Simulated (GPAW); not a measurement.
## C: plasmons and their dispersion

What would EELS show for C at finite q? The cell comes from an older database entry, whose edges can differ from later determinations, mostly by under a per cent.

Method: DFT, LDA, plane-wave PAW (GPAW data sets), scalar-relativistic, RPA, finite momentum transfer, in GPAW 26.7.0.

The database entry behind the starting cell differs from later determinations by our own check (an axis about 1.2 % long against later determinations), so it need not match the best structure at ambient conditions.

**1. The starting structure**

Symmetry: P6_3mc, No. 186, hexagonal system. The conventional cell has a = 2.470 Å, b = 2.470 Å, c = 6.790 Å, α = 90.00°, β = 90.00°, γ = 120.00°. Nearest to C lie 3 C at 1.43 Å. Nearest to C lie 3 C at 1.43 Å.

**2. Ground state**

The self-consistent density comes first; it also tells whether there is a gap, which decides the occupations and the need for a Drude term.

This step: DFT, LDA, plane-wave PAW (GPAW data sets), scalar-relativistic, ground state (GPAW 26.7.0).

File gs.py:

```python
from ase import Atoms
from ase.dft.bandgap import bandgap
from gpaw import GPAW, PW, FermiDirac

atoms = Atoms(['C', 'C', 'C', 'C'],
              cell=[[2.470000000000, 0.000000000000, 0.000000000000],
                    [-1.235000000000, 2.139082747300, 0.000000000000],
                    [0.000000000000, 0.000000000000, 6.790000000000]],
              scaled_positions=[[0.666666666700, 0.333333333300, 0.505000000000],
                                [0.333333333300, 0.666666666700, 0.005000000000],
                                [0.000000000000, 0.000000000000, 0.500000000000],
                                [0.000000000000, 0.000000000000, 0.000000000000]],
              pbc=[True, True, True])
atoms.calc = GPAW(mode=PW(500), xc='LDA', kpts={'size': (12, 12, 4), 'gamma': True},
                  occupations=FermiDirac(0.05), maxiter=150, txt='gs.txt')
print('energy (eV)', atoms.get_potential_energy())
print('Fermi level (eV)', atoms.calc.get_fermi_level())
print('valence electrons', atoms.calc.get_number_of_electrons())
print('gap (eV)', bandgap(atoms.calc, output=None)[0])
print('direct gap (eV)', bandgap(atoms.calc, direct=True, output=None)[0])
atoms.calc.write('gs.gpw')
```

Launch:

```bash
> OMP_NUM_THREADS=1 python gs.py
```

Numbers of over 12 decimals in the logs are rounded to 6 here.

Log:

```text
__  _  _
 | _ |_)|_||  |
 |__||  | ||/\| - 26.7.0

Versions:
  Python: 3.12.14
  ASE:    3.29.0
  Numpy:  2.5.5
  Scipy:  1.18.1
  Libxc:  7.0.0

Input parameters:
  mode=PW(ecut=500.0),
  kpts=MonkhorstPack(size=(12, 12, 4), gamma=True),
  maxiter=150,
  occupations=Occupations(name='fermi-dirac', width=0.05, fixmagmom=False),
  xc=XC(name='LDA')

Diagonalizing LCAO Hamiltonian
Converting LCAO to pw mode

       C   C
[...]
| band index |      eig [eV] | occ [0-2] |
|          0 |       -13.653 |     2.000 |
|          1 |       -13.360 |     2.000 |
|          2 |        -2.773 |     2.000 |
[...]
|         12 |        14.016 |     0.000 |
|         13 |        15.602 |     0.000 |

No gap
No difference between direct/indirect transitions

--- standard output ---
energy (eV) -40.416778
Fermi level (eV) 5.713164
valence electrons 16.0
gap (eV) 0.0
direct gap (eV) 0.0
[key lines of the parts left out:]
Converged in 9 steps
Free energy:     -40.417972
dipole moment: (-4.880459, -8.453203, -26.099307)  # |e|*Ang
```

Run time: 24 s. Hardware: 1 thread of Arm Neoverse N1, shared host; peak memory 0.15 GiB.

Numbers from this step:

| Item | Value |
| --- | --- |
| energy | -40.42 eV |
| Fermi energy | 5.713 eV |
| electrons | 16 |

There are states at the Fermi level within the smearing, so the occupations stay smeared.

**3. Bands for the response**

The response needs many more empty bands than the density does.

This step: DFT, LDA, plane-wave PAW (GPAW data sets), scalar-relativistic, bands at fixed density (GPAW 26.7.0).

File nscf.py:

```python
from ase.dft.bandgap import bandgap
from gpaw import GPAW, FermiDirac

calc = GPAW('gs.gpw').fixed_density(kpts={'size': (15, 15, 5), 'gamma': True}, nbands=43, convergence={'bands': 37},
                                    occupations=FermiDirac(0.05), txt='nscf.txt')
print('gap (eV)', bandgap(calc, output=None)[0])
print('direct gap (eV)', bandgap(calc, direct=True, output=None)[0])
print('top band over the Fermi level (eV)', min(calc.get_eigenvalues(kpt=k)[36] for k in range(len(calc.get_ibz_k_points()))) - calc.get_fermi_level())
calc.write('full.gpw', mode='all')
```

Launch:

```bash
> OMP_NUM_THREADS=1 python nscf.py
```

Log:

```text
Diagonalizing LCAO Hamiltonian
Converting LCAO to pw mode
convergence criteria:
- Maximum integral of absolute [eigenst]ate change: 4e-08 eV^2 / valence electron
maximum number of iterations: 150

SCF iterations
|iter     |      energy | eigst |  dens |
|iter:   1||             | +3.57 |       |
|iter:   2||             | +2.28 |       |
|iter:   3||             | +1.29 |       |
[...]
|iter:  13||             | -6.73 |       |
|iter:  14||             | -7.29 |       |
|iter:  15||             | -7.85c|       |
SCF steps: 15
  __  _  _
 | _ |_)|_||  |
 |__||  | ||/\| - 26.7.0

Versions:
  Python: 3.12.14
  ASE:    3.29.0
  Numpy:  2.5.5
  Scipy:  1.18.1
  Libxc:  7.0.0

Input parameters:
  mode=PW(ecut=500.0),
  convergence={'bands': 37},
  gpts=array([14, 14, 36]),
  kpts=MonkhorstPack(size=(15, 15, 5), gamma=True),
  maxiter=150,
  nbands=43,
  occupations=Occupations(name='fermi-dirac', width=0.05, fixmagmom=False),
  parallel={},
  xc=XC(name='LDA')

--- standard output ---
gap (eV) 0.0
direct gap (eV) 0.0
top band over the Fermi level (eV) 37.421123
```

Elapsed: 2.9 min, on 1 thread; peak memory 0.23 GiB.

**4. Loss at finite momentum**

At finite momentum transfer the loss function −Im 1/ε shows plasmons and single-particle transitions.

This step: DFT, LDA, plane-wave PAW (GPAW data sets), scalar-relativistic, RPA, finite momentum transfer (GPAW 26.7.0).

File eels.py:

```python
import numpy as np
from gpaw.response.df import DielectricFunction

df = DielectricFunction('full.gpw', frequencies={'type': 'nonlinear', 'domega0': 0.03, 'omega2': 8},
                        ecut=50,
                        eta=0.15,
                        nbands=37,
                        txt='df.txt')
for i, q_c in enumerate([[0.0666666667, 0.0000000000, 0.0000000000], [0.1333333333, 0.0000000000, 0.0000000000], [0.2000000000, 0.0000000000, 0.0000000000], [0.2666666667, 0.0000000000, 0.0000000000], [0.3333333333, 0.0000000000, 0.0000000000], [0.4000000000, 0.0000000000, 0.0000000000]]):
    df.get_eels_spectrum(xc='RPA', q_c=np.array(q_c), filename=f'eels_{i}.csv')
```

Launch:

```bash
> OMP_NUM_THREADS=1 python eels.py
```

Log:

```text
Using integrator: PointIntegrator
NonLinearFrequencyDescriptor(from 0.000 to 63.696 eV, 495 points)
Nonperiodic BCs:  [False False False]
Using integrator: PointIntegrator
NonLinearFrequencyDescriptor(from 0.000 to 63.696 eV, 495 points)
Nonperiodic BCs:  [False False False]
Using integrator: PointIntegrator

Calculating chi0 body with:
    Ground state adapter containing:
    Number of spins: 1
    Number of kpoints: 1125
    Number of irreducible kpoints: 119
    Number of completely occupied states: 6
    Number of partially occupied states: 10

    Linear response parametrization:
    q_c: [0.0666666667, 0.0, 0.0]
    Number of frequency points: 495
    Planewave cutoff: 50.0
    Number of bands: 37
    Number of planewaves: 35
    Broadening (eta): 0.15

Integrating chi0 body.

Symmetries of q_c:
    Direct symmetries (Uq -> q): 2
    Indirect symmetries (TUq -> q): 0
In total 2 allowed symmetries.

600 groups of equivalent kpoints. 46.666667% reduction.

Integral kind: spectral function
```

It took 4 min on 1 thread; peak memory 0.19 GiB.

This step gave:

```
centre of weight of the strongest loss peak in the window : 27.78 eV
```

The loss function −Im 1/ε(q,E) has structure finer than the step of the table below, so its rows give means over 1 eV, whole bins alone (the curve runs from 0 to 36 eV). Peaks (eV: height): q = 0.20 Å⁻¹ 7.0: 1.12, 22.9: 1.67, 28.7: 3.01; q = 0.39 Å⁻¹ 7.2: 1.05, 28.7: 2.63; q = 0.59 Å⁻¹ 8.2: 1.12, 28.4: 2.28, 29.9: 2.32; q = 0.78 Å⁻¹ 8.9: 0.872, 27.1: 1.75, 30.3: 2.10; q = 0.98 Å⁻¹ 10.2: 0.508, 31.5: 1.92.

The momentum lies along (0.87, 0.50, 0.00); sum at mesh points, not converged in k. The loss function −Im 1/ε(q,E) by energy loss; means over each step:

```tsv
energy loss (eV)	q = 0.20 Å⁻¹	q = 0.39 Å⁻¹	q = 0.59 Å⁻¹	q = 0.78 Å⁻¹	q = 0.98 Å⁻¹	q = 1.17 Å⁻¹
1	0.0279	0.00461	0.00230	0.00171	0.00140	0.00119
2	0.0733	0.0393	0.00965	0.00465	0.00349	0.00285
3	0.0850	0.0852	0.0586	0.0276	0.0136	0.00858
4	0.0843	0.0976	0.101	0.0850	0.0619	0.0427
5	0.145	0.124	0.162	0.157	0.129	0.106
6	0.446	0.248	0.196	0.245	0.275	0.257
7	0.886	0.794	0.328	0.225	0.255	0.279
8	0.268	0.538	0.821	0.350	0.227	0.206
9	0.0683	0.112	0.305	0.642	0.337	0.219
10	0.0328	0.0411	0.0777	0.258	0.427	0.274
11	0.0376	0.0368	0.0425	0.0755	0.251	0.286
12	0.0915	0.0775	0.0595	0.0556	0.0903	0.226
13	0.105	0.112	0.103	0.0767	0.0694	0.106
14	0.116	0.115	0.124	0.119	0.0997	0.0901
15	0.200	0.149	0.133	0.134	0.129	0.120
16	0.218	0.239	0.162	0.154	0.151	0.136
17	0.375	0.273	0.258	0.171	0.164	0.165
18	0.338	0.318	0.264	0.249	0.187	0.185
19	0.366	0.452	0.392	0.296	0.246	0.198
20	0.820	0.527	0.405	0.314	0.273	0.239
21	0.639	0.635	0.561	0.472	0.335	0.258
22	0.875	0.942	0.748	0.563	0.411	0.309
23	1.47	1.08	0.931	0.723	0.573	0.394
24	1.33	1.32	1.19	0.999	0.686	0.516
25	1.66	1.74	1.35	1.04	0.860	0.620
26	2.12	1.70	1.70	1.30	1.06	0.757
27	2.52	2.16	1.65	1.66	1.18	0.960
28	2.60	2.39	2.09	1.53	1.49	1.12
29	2.66	2.47	2.09	1.80	1.53	1.30
30	1.82	2.07	2.16	2.01	1.56	1.44
31	1.42	1.64	1.92	1.80	1.79	1.44
32	1.12	1.33	1.54	1.85	1.77	1.58
33	1.01	1.09	1.29	1.49	1.67	1.60
34	0.928	0.977	1.16	1.29	1.42	1.45
35	0.749	0.882	0.933	1.13	1.24	1.37
```

**5. Summary of results**

```
centre of weight of the strongest loss peak in the window (loss at finite momentum, q = 0.20 per Å) : 27.8 eV
```

**Reading.** At q = 0.20 Å⁻¹ the loss function has distinct maxima near 7.0 eV, 22.9 eV, 27.2 eV and 28.7 eV. Loss at finite momentum: the centre of weight of the main loss peak, taken over the points above half height, moves from 27.8 eV at q = 0.20 Å⁻¹ to 30.1 eV at 0.78 Å⁻¹. Heights and fine structure depend on the k-mesh and the broadening typed. The window ends at 36 eV, and stronger loss can lie above it. 

[Machine, clock and banner lines and Python warnings are left out of the logs.]

[Logs are printed without paths, hosts, clocks, repeated set-up lines and the standing remarks that a program may print on its own settings, such as how far it seeks lower states.]

[Hosts, paths, dates, database ids (printed as entryN), source tags and the programs' standing remarks are cut or masked in the printed files.]
